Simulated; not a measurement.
**Co3Sn2S2: parallel and opposed starts**

Wanted: the moments of Co3Sn2S2 and the energy of each order that was tried.

Method: PBE; plane-wave spin-polarised DFT, collinear, PAW, self-consistent single point; PAW set soft_1.

## 1. The starting structure

The structure is trigonal, space group R-3m (No. 166). The conventional cell has a = 5.357 Å, b = 5.357 Å, c = 13.127 Å, α = 90.00°, β = 90.00°, γ = 120.00°. Nearest to Co lie 2 S at 2.17 Å. Nearest to Sn lie 6 Co at 2.68 Å and 2 S at 2.85 Å. Nearest to Sn lie 6 Co at 2.68 Å and 6 S at 3.16 Å. S has 3 Co at 2.17 Å and 4 Sn at 2.85 to 3.16 Å nearest. Farther neighbours and most contacts between anions are not listed.

## 2. Run 1 (ferro +++)

A self-consistent run from these starting moments shows which magnetic state they lead to.

All moments start parallel, the simplest order.

Input file input.yaml:

```yaml
crystal:
  lattice:
    - [2.678695, 1.5465452793, 4.3758]
    - [-2.678695, 1.5465452793, 4.3758]
    - [0.0, -3.0930905587, 4.3758]
  atoms:
    - { symbol: Co, position: [0.0, 0.0, 0.5], spin: 2.0 }
    - { symbol: Co, position: [0.5, 0.0, 0.0], spin: 2.0 }
    - { symbol: Co, position: [0.0, 0.5, 0.0], spin: 2.0 }
    - { symbol: Sn, position: [0.5, 0.5, 0.5] }
    - { symbol: Sn, position: [0.0, 0.0, 0.0] }
    - { symbol: S, position: [0.283, 0.283, 0.283] }
    - { symbol: S, position: [0.717, 0.717, 0.717] }
magnetization:
  spin_polarized: true
kpoints:
  mp_grid: { grid: [8, 8, 8] }
hamiltonian:
  xc: pbe
  pseudopotentials: { kind: paw, paw: { folder: soft_1 } }
scf:
  occupations: { method: fermi_dirac, width: 0.05 }
  lower_state_search: "off"
checkpoint:
  write: ground.run
  compress: false
  write_wavefunctions: false
  write_every: 100000
```

Run with:

```console
$ dft run input.yaml --threads 8 --pin off --max-ram 15360MiB --backend cpu --events-out ev --progress --plain --runs-dir out
```

Numbers of over 12 decimals in the logs are rounded to 6 here.

What it wrote:

```text
Engine: dft, aarch64-unknown-linux-gnu
Pseudopotentials: kind: paw
Pseudopotential: Co, paw, valence charge 17, recommended cutoff 420 eV (normal), soft_1/Co.paw
Pseudopotential: Sn, paw, valence charge 14, recommended cutoff 420 eV (normal), soft_1/Sn.paw
Pseudopotential: S, paw, valence charge 6, recommended cutoff 420 eV (normal), soft_1/S.paw
Functional definition: PBE
  parameter kappa = 0.804
  parameter beta = 0.066725
  exchange = pbe_x(kappa = kappa, mu = beta*pi^2/3)
  correlation = pbe_c(beta = beta)
Crystal: 7 atoms, lattice volume = 108.766 Å³
Basis set: ecut = 420 eV, 2109 PW (Γ)
Bands: 59, of which v1, the nominal top of the filled ones, is band 46 counted from 1 (45 counted from 0)
Symmetry: 12 space group operations
Space group: R-3m (ITA 166), of the structure as read, at distance tolerance 4.8e-5 Å
Magnetic group: BNS 166.97 (UNI 1327), of the structure as read, at distance tolerance 4.8e-5 Å
k-points: 65 of 512
Non-local potential: Co, projectors of the file, l = 0: 3, l = 1: 2, l = 2: 3, l = 3: 1
Non-local potential: Sn, projectors of the file, l = 0: 2, l = 1: 2, l = 2: 2, l = 3: 1
Non-local potential: S, projectors of the file, l = 0: 2, l = 1: 2, l = 2: 1
PAW form: soft (Blöchl's): semilocal exchange-correlation on the pseudo side does not see the compensation charge
PAW one-centre angular grid: Co, 590 points (default); XC on 64 Gauss nodes
PAW one-centre angular grid: Sn, 590 points (default); XC on 64 Gauss nodes
PAW one-centre angular grid: S, 110 points (default); XC on 64 Gauss nodes
Initial density: superposition of atomic densities (chi_scale 0.1, normalization cell, long waves kept (reshape's long-wave potential 0.01 eV rms))
Starting moments: Σ|m| = 6 μB on 3 of 7 sites
Initial wavefunctions: pseudopotential atomic-orbital guess
Functional: x = pbe(κ = 0.804, μ = 0.219515), c = pbe(β = 0.066725)
SCF iter   1: F=—  HF=-29242.638860 eV  |F-HF|=—  |Δ(HF+E_count)|=         —  Δρ=2.45e-1 (↑4.71e-2 ↓2.45e-1)  dr2=9.03e1  dr2_m=1.11e1  M=1.356 μB ∫|m|=1.620 μB  β_m=0.30  ethr=3.10e-3  ⟨swp⟩=7.9  Hψ=33193  notcnv=0  defer=54
preconditioner: auto → Kerker (q_TF=auto, 2.648 Å⁻¹)  [metal: Δε(μ)=0.015 eV  Ē_g=13.997 eV  σ=0.050 eV  W_gap=0.07  n_scr=26 (ndim 8)  ℏωp=29.1 eV  f_vac=0.000  D(μ)=3.66/eV (n_scr^D=26)]
spin=Collinear: Kerker preconditioning applied to the charge; magnetization (m = ρ↑ − ρ↓) channel mixes plain (no charge-response kernel on spin).
SCF iter   2: F=—  HF=-29235.973002 eV  |F-HF|=—  |Δ(HF+E_count)|=    6.67e0  Δρ=9.67e-2 (↑9.67e-2 ↓3.73e-2)  dr2=5.72e0  dr2_m=3.37e0  M=1.508 μB ∫|m|=2.414 μB  β_m=0.30  ethr=3.10e-3  ⟨swp⟩=3.5  Hψ=18341  notcnv=0  defer=646
SCF iter   3: F=—  HF=-29234.689995 eV  |F-HF|=—  |Δ(HF+E_count)|=    1.28e0  Δρ=6.72e-2 (↑3.81e-2 ↓6.72e-2)  dr2=6.45e0  dr2_m=2.41e0  M=1.235 μB ∫|m|=2.044 μB  β_m=0.30  ethr=3.10e-3  ⟨swp⟩=2.9  Hψ=14996  notcnv=0  defer=630
SCF iter   4: F=—  HF=-29233.621658 eV  |F-HF|=—  |Δ(HF+E_count)|=    1.07e0  Δρ=5.04e-2 (↑5.04e-2 ↓1.54e-2)  dr2=3.27e0  dr2_m=4.94e-1  M=1.801 μB ∫|m|=2.479 μB  β_m=0.30  ethr=3.10e-3  ⟨swp⟩=3.2  Hψ=13443  notcnv=0  defer=649
SCF iter   5: F=—  HF=-29233.423675 eV  |F-HF|=—  |Δ(HF+E_count)|=   1.98e-1  Δρ=3.73e-2 (↑3.73e-2 ↓2.23e-2)  dr2=2.80e-1  dr2_m=8.58e-1  M=1.221 μB ∫|m|=2.000 μB  β_m=0.30  ethr=3.10e-3  ⟨swp⟩=2.0  Hψ=9801  notcnv=0  defer=646
SCF iter   6: F=—  HF=-29233.479461 eV  |F-HF|=—  |Δ(HF+E_count)|=   5.58e-2  Δρ=3.06e-2 (↑3.06e-2 ↓1.88e-2)  dr2=2.07e-1  dr2_m=5.98e-1  M=1.105 μB ∫|m|=1.848 μB  β_m=0.30  ethr=3.08e-4  ⟨swp⟩=2.2  Hψ=10648  notcnv=0  defer=646
SCF iter   7: F=—  HF=-29233.473656 eV  |F-HF|=—  |Δ(HF+E_count)|=   5.81e-3  Δρ=2.48e-2 (↑1.62e-2 ↓2.48e-2)  dr2=6.33e-2  dr2_m=4.17e-1  M=1.027 μB ∫|m|=1.702 μB  β_m=0.30  ethr=2.27e-4  ⟨swp⟩=2.0  Hψ=9256  notcnv=0  defer=646
Mixer restart at iter 7: flushing history
spin-set hold released at iteration 7 (site moments contracting): the magnetisation degrees of freedom join the quasi-Newton model from the next iteration; the mixer history was flushed
SCF iter   8: F=—  HF=-29233.510422 eV  |F-HF|=—  |Δ(HF+E_count)|=   3.68e-2  Δρ=1.71e-2 (↑1.52e-2 ↓1.71e-2)  dr2=6.59e-3  dr2_m=2.59e-1  M=1.010 μB ∫|m|=1.618 μB  β_m=0.65  ethr=6.95e-5  ⟨swp⟩=2.0  Hψ=10571  notcnv=0  defer=645
SCF iter   9: F=—  HF=-29233.666348 eV  |F-HF|=—  |Δ(HF+E_count)|=   1.56e-1  Δρ=2.04e-2 (↑1.41e-2 ↓2.04e-2)  dr2=9.82e-1  dr2_m=1.01e-2  M=0.982 μB ∫|m|=1.360 μB  β_m=0.25  ethr=7.24e-6  ⟨swp⟩=3.5  Hψ=16751  notcnv=0  defer=645  recentre
SCF iter  10: F=—  HF=-29233.552453 eV  |F-HF|=—  |Δ(HF+E_count)|=   1.14e-1  Δρ=7.50e-3 (↑7.50e-3 ↓7.18e-3)  dr2=1.16e-3  dr2_m=5.36e-2  M=0.996 μB ∫|m|=1.447 μB  β_m=0.64  ethr=7.24e-6  ⟨swp⟩=3.1  Hψ=17303  notcnv=0  defer=645
SCF iter  11: F=—  HF=-29233.561923 eV  |F-HF|=—  |Δ(HF+E_count)|=   9.47e-3  Δρ=1.54e-3 (↑1.54e-3 ↓2.62e-4)  dr2=2.01e-3  dr2_m=4.97e-4  M=0.975 μB ∫|m|=1.288 μB  β_m=0.82  ethr=1.27e-6  ⟨swp⟩=2.6  Hψ=14901  notcnv=0  defer=645
SCF iter  12: F=—  HF=-29233.562585 eV  |F-HF|=—  |Δ(HF+E_count)|=   6.61e-4  Δρ=1.09e-3 (↑1.09e-3 ↓7.69e-4)  dr2=2.83e-3  dr2_m=2.88e-5  M=0.970 μB ∫|m|=1.256 μB  β_m=0.91  ethr=1.27e-6  ⟨swp⟩=2.2  Hψ=9054  notcnv=0  defer=645
SCF iter  13: F=—  HF=-29233.562330 eV  |F-HF|=—  |Δ(HF+E_count)|=   2.55e-4  Δρ=1.91e-4 (↑9.71e-5 ↓1.91e-4)  dr2=7.69e-5  dr2_m=2.85e-6  M=0.968 μB ∫|m|=1.247 μB  β_m=0.95  ethr=1.27e-6  ⟨swp⟩=2.0  Hψ=8857  notcnv=0  defer=645
SCF iter  14: F=—  HF=-29233.562326 eV  |F-HF|=—  |Δ(HF+E_count)|=   4.59e-6  Δρ=1.09e-4 (↑7.08e-5 ↓1.09e-4)  dr2=3.04e-5  dr2_m=5.01e-7  M=0.968 μB ∫|m|=1.245 μB  β_m=0.97  ethr=8.45e-8  ⟨swp⟩=1.5  Hψ=7416  notcnv=0  defer=645
SCF iter  15: F=—  HF=-29233.562323 eV  |F-HF|=—  |Δ(HF+E_count)|=   2.50e-6  Δρ=1.16e-5 (↑1.16e-5 ↓7.12e-6)  dr2=2.50e-7  dr2_m=2.63e-8  M=0.967 μB ∫|m|=1.243 μB  β_m=0.90  ethr=3.34e-8  ⟨swp⟩=1.8  Hψ=7896  notcnv=0  defer=645
iter 16 did not close the SCF: its close was put off for a magnetic moment that had not settled (scf_convergence_deferred on its scf_iter line)
SCF iter  16: F=-29233.562323 eV  HF=-29233.562323 eV  |F-HF|=1.16e-8  |Δ(HF+E_count)|=   5.28e-8  Δρ=6.03e-6 (↑1.92e-6 ↓6.03e-6)  dr2=2.43e-8  dr2_m=1.23e-8  M=0.967 μB ∫|m|=1.243 μB  β_m=0.95  ethr=1.10e-10  ⟨swp⟩=3.7  Hψ=20237  notcnv=0
SCF iter  17: F=-29233.562323 eV  HF=-29233.562323 eV  |F-HF|=5.53e-10  |Δ(HF+E_count)|=   5.20e-9  Δρ=1.33e-6 (↑1.33e-6 ↓9.61e-7)  dr2=1.54e-9  dr2_m=1.06e-9  M=0.967 μB ∫|m|=1.243 μB  ethr=2.67e-11  ⟨swp⟩=1.1  Hψ=16568  notcnv=0
SCF 1 converged in 17 iterations: F = -29233.562323 eV  dr2 = 1.54e-9
  greatest PAW one-centre occupation: 1.001 electrons in one spin orbital (limit 2), on the Co atom at site 2 (counted from 0), in its partial waves of l = 1
SCF converged after 17 iterations
Magnetization: 0.9673 μB (45.9836 up, 45.0164 down)
Absolute magnetization: 1.2433 μB (∫|ρ↑−ρ↓|, with the PAW one-centre terms)
Spin contamination: 0.0284 ħ² per cell (⟨S²⟩ above its minimum at these occupations)
Per-site moments (μB) at R_I (Å): [(0.343502, 0.896559), (0.343502, 0.896559), (0.343502, 0.896559), (-0.0045097, 1.104962), (-0.010479, 1.105216), (0.007068, 0.896559), (0.007068, 0.896559)]
Free energy (F): -29233.562323 eV
Harris-Foulkes:  -29233.562323 eV  (|F-HF|=5.53e-10)
Internal energy: -29233.538859 eV  (E = F + TS)
E sigma→0 (E₀):  -29233.550591 eV
Entropy (-TS):   -0.023464 eV (-3.352 meV/atom)
Fermi energy:    14.137311 eV
--- Per-component energies (eV) ---
  E_band       = -960.024179
  E_kinetic    = 1438.336375
  E_local      = -13188.364177  (includes V_loc(G=0)·N_el)
  E_nonlocal   = 1677.051966
  E_hartree    = 6080.922792
  E_xc         = -708.485236
  E_vxc        = -685.543175  (∫ρ·V_xc dr)
  E_paw        = -14688.754416  (= ΣΔE_a)
  E_vpaw       = -2363.347480  (= ΣTr[D̂ρ^β])
  E_aug_tail   = 0.000552  (compensation charges beyond the density's cutoff)
  E_ewald      = -9844.246716
  E_smearing   = -0.023464  (= −TS)
  E_closure    = 0.000000  (closes the sum)
  Σ components = -29233.562323   (vs F -29233.562323, Δ=0.00e0)
```

It took 12 s on 8 threads of Arm Neoverse V1, shared host; peak memory 0.93 GiB; 83 s of CPU time.

Site moment by atom:

| atom | site moment (μB) |
| --- | --- |
| Co1 | 0.344 |
| Co2 | 0.344 |
| Co3 | 0.344 |
| Sn4 | -0.005 |
| Sn5 | -0.010 |
| S6 | 0.007 |
| S7 | 0.007 |

The run ends ferromagnetic, with moments up to 0.344 μB.

## 3. Start 2: antiferro q=(0,0,1/2) +−+−+−

Wavevectors q are in fractions of the reciprocal vectors of the first cell as typed.

Now an order with opposed moments, at the same cutoff and smearing.

This order needs a doubled cell of 14 atoms.

input.yaml, the sections that differ from step 2:

```yaml
crystal:
  lattice:
    - [2.678695, 1.5465452793, 4.3758]
    - [-2.678695, 1.5465452793, 4.3758]
    - [0.0, -6.1861811174, 8.7516]
  atoms:
    - { symbol: Co, position: [0.0, 0.0, 0.25], spin: 2.0 }
    - { symbol: Co, position: [0.0, 0.0, 0.75], spin: -2.0 }
    - { symbol: Co, position: [0.5, 0.0, 0.0], spin: 2.0 }
    - { symbol: Co, position: [0.5, 0.0, 0.5], spin: -2.0 }
    - { symbol: Co, position: [0.0, 0.5, 0.0], spin: 2.0 }
    - { symbol: Co, position: [0.0, 0.5, 0.5], spin: -2.0 }
    - { symbol: Sn, position: [0.5, 0.5, 0.25] }
    - { symbol: Sn, position: [0.5, 0.5, 0.75] }
    - { symbol: Sn, position: [0.0, 0.0, 0.0] }
    - { symbol: Sn, position: [0.0, 0.0, 0.5] }
    - { symbol: S, position: [0.283, 0.283, 0.1415] }
    - { symbol: S, position: [0.283, 0.283, 0.6415] }
    - { symbol: S, position: [0.717, 0.717, 0.3585] }
    - { symbol: S, position: [0.717, 0.717, 0.8585] }
kpoints:
  mp_grid: { grid: [8, 8, 4] }
output:
  write_density: true
  write_potential: true
  elf: true
  volumetric_format: npy
# magnetization, hamiltonian, scf, checkpoint: as in step 2
```

What it wrote:

```text
[...]
Crystal: 14 atoms, lattice volume = 217.533 Å³
Basis set: ecut = 420 eV, 4229 PW (Γ)
Bands: 117, of which v1, the nominal top of the filled ones, is band 91 counted from 1 (90 counted from 0)
Symmetry: 2 space group operations
[...]
k-points: 78 of 256 (time reversal used)
[...]
Starting moments: Σ|m| = 12 μB on 6 of 14 sites
Starting magnetic order: antiferromagnet; a translation exchanges its spin sublattices: spin-degenerate at every k-point
[...]
SCF iter   1: F=—  HF=-58485.249312 eV  |F-HF|=—  |Δ(HF+E_count)|=         —  Δρ=1.77e-1 (↑1.77e-1 ↓1.77e-1)  dr2=1.81e2  dr2_m=2.28e1  M=0.000 μB ∫|m|=3.152 μB  β_m=0.30  ethr=3.10e-3  ⟨swp⟩=6.3  Hψ=37348  notcnv=0  defer=596
[...]
SCF iter  27: F=-58467.067515 eV  HF=-58467.067516 eV  |F-HF|=6.81e-8  |Δ(HF+E_count)|=   3.89e-9  Δρ=3.02e-6 (↑3.02e-6 ↓3.02e-6)  dr2=7.19e-8  dr2_m=6.98e-11  M=0.000 μB ∫|m|=0.681 μB  ethr=5.78e-12  ⟨swp⟩=1.4  Hψ=20591  notcnv=0
SCF 1 converged in 27 iterations: F = -58467.067515 eV  dr2 = 7.19e-8
[...]
SCF converged after 27 iterations
Magnetization: 0.0000 μB (91.0000 up, 91.0000 down)
Absolute magnetization: 0.6831 μB (∫|ρ↑−ρ↓|, with the PAW one-centre terms)
[...]
Per-site moments (μB) at R_I (Å): [(5.521572732973165e-6, 0.896559), (-5.5215727329721655e-6, 0.896559), (0.140168, 0.896559), (-0.140168, 0.896559), (0.140168, 0.896559), (-0.140168, 0.896559), (-6.938368208468257e-8, 1.1049616875), (6.938368208531216e-8, 1.1049616875), (-0.00255186, 1.105216), (0.00255186, 1.105216), (0.00272099, 0.896559), (-0.00272099, 0.896559), (-0.00272083, 0.896559), (0.00272083, 0.896559)]
Free energy (F): -58467.067515 eV
[...]
Internal energy: -58466.967524 eV  (E = F + TS)
E sigma→0 (E₀):  -58467.017520 eV
Entropy (-TS):   -0.099992 eV (-7.142 meV/atom)
Fermi energy:    14.168767 eV
[...]
--- Band table (eV; the first three rows and the last of 156) ---
  k-point 0 ↑: bands = [... 87 lower, 13.3512, 13.3673, 13.7810, 14.1152, 14.2492, 14.3001, 14.3145, 14.4188, ... 22 higher]
  k-point 1 ↑: bands = [... 87 lower, 13.3800, 13.4003, 13.6156, 14.1471, 14.1844, 14.3163, 14.3530, 14.5480, ... 22 higher]
  k-point 2 ↑: bands = [... 87 lower, 13.4308, 13.4344, 13.4665, 14.2210, 14.2292, 14.2606, 14.4326, 14.5433, ... 22 higher]
  k-point 77 ↓: bands = [... 87 lower, 13.5049, 13.5148, 13.5598, 14.1212, 14.3667, 14.5893, 14.6611, 15.4899, ... 22 higher]
```

Wall time 93 s (8 threads); peak memory 2.7 GiB; 12 min of CPU time.

Site moment by atom:

| atom | site moment (μB) |
| --- | --- |
| Co1 | 0.000 |
| Co2 | 0.000 |
| Co3 | 0.140 |
| Co4 | -0.140 |
| Co5 | 0.140 |
| Co6 | -0.140 |
| Sn7 | 0.000 |
| Sn8 | 0.000 |
| Sn9 | -0.003 |
| Sn10 | 0.003 |
| S11 | 0.003 |
| S12 | -0.003 |
| S13 | -0.003 |
| S14 | 0.003 |

The run ends non-magnetic by the rule used here (no moment over 0.15 μB; the largest is 0.140), 4.08 meV an atom above the first run in free energy.

## 4. Run 3 (antiferro q=(0,1/2,1/2) +−+−−+)

The density is converged from the given moments; the state reached depends on that start.

This order needs a doubled cell of 14 atoms.

This run holds the same structure in another cell (b 5.359 → 10.717 Å, c 10.717 → 9.282 Å, α 60.0 → 30.0°, β 60.0 → 54.7°).

input.yaml, the sections that differ from step 3:

```yaml
crystal:
  lattice:
    - [2.678695, 1.5465452793, 4.3758]
    - [-5.35739, 3.0930905586, 8.7516]
    - [-2.678695, -1.5465452794, 8.7516]
  atoms:
    - { symbol: Co, position: [0.0, 0.75, 0.5], spin: 2.0 }
    - { symbol: Co, position: [0.0, 0.25, 0.5], spin: -2.0 }
    - { symbol: Co, position: [0.5, 0.0, 0.0], spin: 2.0 }
    - { symbol: Co, position: [0.5, 0.5, 0.0], spin: -2.0 }
    - { symbol: Co, position: [0.0, 0.25, 0.0], spin: -2.0 }
    - { symbol: Co, position: [0.0, 0.75, 0.0], spin: 2.0 }
    - { symbol: Sn, position: [0.5, 0.0, 0.5] }
    - { symbol: Sn, position: [0.5, 0.5, 0.5] }
    - { symbol: Sn, position: [0.0, 0.0, 0.0] }
    - { symbol: Sn, position: [0.0, 0.5, 0.0] }
    - { symbol: S, position: [0.283, 0.0, 0.283] }
    - { symbol: S, position: [0.283, 0.5, 0.283] }
    - { symbol: S, position: [0.717, 0.0, 0.717] }
    - { symbol: S, position: [0.717, 0.5, 0.717] }
kpoints:
  mp_grid: { grid: [8, 4, 8] }
# magnetization, hamiltonian, scf, checkpoint: as in step 3
# output: removed
```

What it wrote:

```text
[...]
Free energy (F): -58467.066779 eV
[...]
Internal energy: -58466.961908 eV  (E = F + TS)
E sigma→0 (E₀):  -58467.014343 eV
Entropy (-TS):   -0.104871 eV (-7.491 meV/atom)
Fermi energy:    14.173182 eV
[...]
[key lines of the parts left out:]
SCF converged after 23 iterations
Magnetization: 0.0000 μB (91.0000 up, 91.0000 down)
```

The job ended after 65 s (8 threads; peak memory 2.8 GiB).

The site moment vanishes on all atoms.

The run ends non-magnetic by the rule used here (no moment over 0.15 μB; the largest is 0.000), 4.13 meV an atom above the first run in free energy.

## 5. Run 4 (antiferro q=(1/2,1/2,1/2) +−+−+−)

This order needs a doubled cell of 14 atoms.

This run holds the same structure in another cell (a 5.359 → 10.717 Å, b 10.717 → 9.282 Å, α 30.0 → 33.5°, β 54.7 → 30.0°, γ 60.0 → 30.0°).

input.yaml, the sections that differ from step 4:

```yaml
crystal:
  lattice:
    - [5.35739, 3.0930905586, 8.7516]
    - [0.0, 3.0930905586, 8.7516]
    - [2.678695, -1.5465452794, 8.7516]
  atoms:
    - { symbol: Co, position: [0.75, 0.0, 0.5], spin: 2.0 }
    - { symbol: Co, position: [0.25, 0.0, 0.5], spin: -2.0 }
    - { symbol: Co, position: [0.25, 0.0, 0.0], spin: 2.0 }
    - { symbol: Co, position: [0.75, 0.0, 0.0], spin: -2.0 }
    - { symbol: Co, position: [0.75, 0.5, 0.0], spin: 2.0 }
    - { symbol: Co, position: [0.25, 0.5, 0.0], spin: -2.0 }
    - { symbol: Sn, position: [0.75, 0.5, 0.5] }
    - { symbol: Sn, position: [0.25, 0.5, 0.5] }
    - { symbol: Sn, position: [0.0, 0.0, 0.0] }
    - { symbol: Sn, position: [0.5, 0.0, 0.0] }
    - { symbol: S, position: [0.8585, 0.283, 0.283] }
    - { symbol: S, position: [0.3585, 0.283, 0.283] }
    - { symbol: S, position: [0.6415, 0.717, 0.717] }
    - { symbol: S, position: [0.1415, 0.717, 0.717] }
kpoints:
  mp_grid: { grid: [4, 8, 8] }
# magnetization, hamiltonian, scf, checkpoint: as in step 4
```

What it wrote:

```text
[...]
Crystal: 14 atoms, lattice volume = 217.533 Å³
Basis set: ecut = 420 eV, 4229 PW (Γ), FFT grids on a1−a3, a2−a3, a3
Bands: 117, of which v1, the nominal top of the filled ones, is band 91 counted from 1 (90 counted from 0)
Symmetry: 12 space group operations
[...]
k-points: 35 of 256
[...]
Starting moments: Σ|m| = 12 μB on 6 of 14 sites
[...]
Free energy (F): -58467.077489 eV
[...]
Internal energy: -58466.985579 eV  (E = F + TS)
E sigma→0 (E₀):  -58467.031534 eV
Entropy (-TS):   -0.091909 eV (-6.565 meV/atom)
Fermi energy:    14.152747 eV
[...]
[key lines of the parts left out:]
SCF converged after 18 iterations
Magnetization: 0.0000 μB (91.0000 up, 91.0000 down)
```

The job ended after 13 s (8 threads; peak memory 1.9 GiB; 1.7 min of CPU time).

The run ends antiferromagnetic, with moments up to 0.220 μB, 3.37 meV an atom above the first run in free energy.

(Continued in part 2 of 2.)

[Logs and program files are shortened in this print: banners, set-up blocks, solver, clock and traceback lines can be left out without a mark of their own.]

[Logs are printed without paths, hosts, clocks, repeated set-up lines and the standing remarks that a program may print on its own settings, such as how far it seeks lower states.]

[Hosts, paths, dates, database ids (printed as entryN), source tags and the programs' standing remarks are cut or masked in the printed files.]

[Where a cell is said to come from a database of computed structures, the database is the Materials Project.]
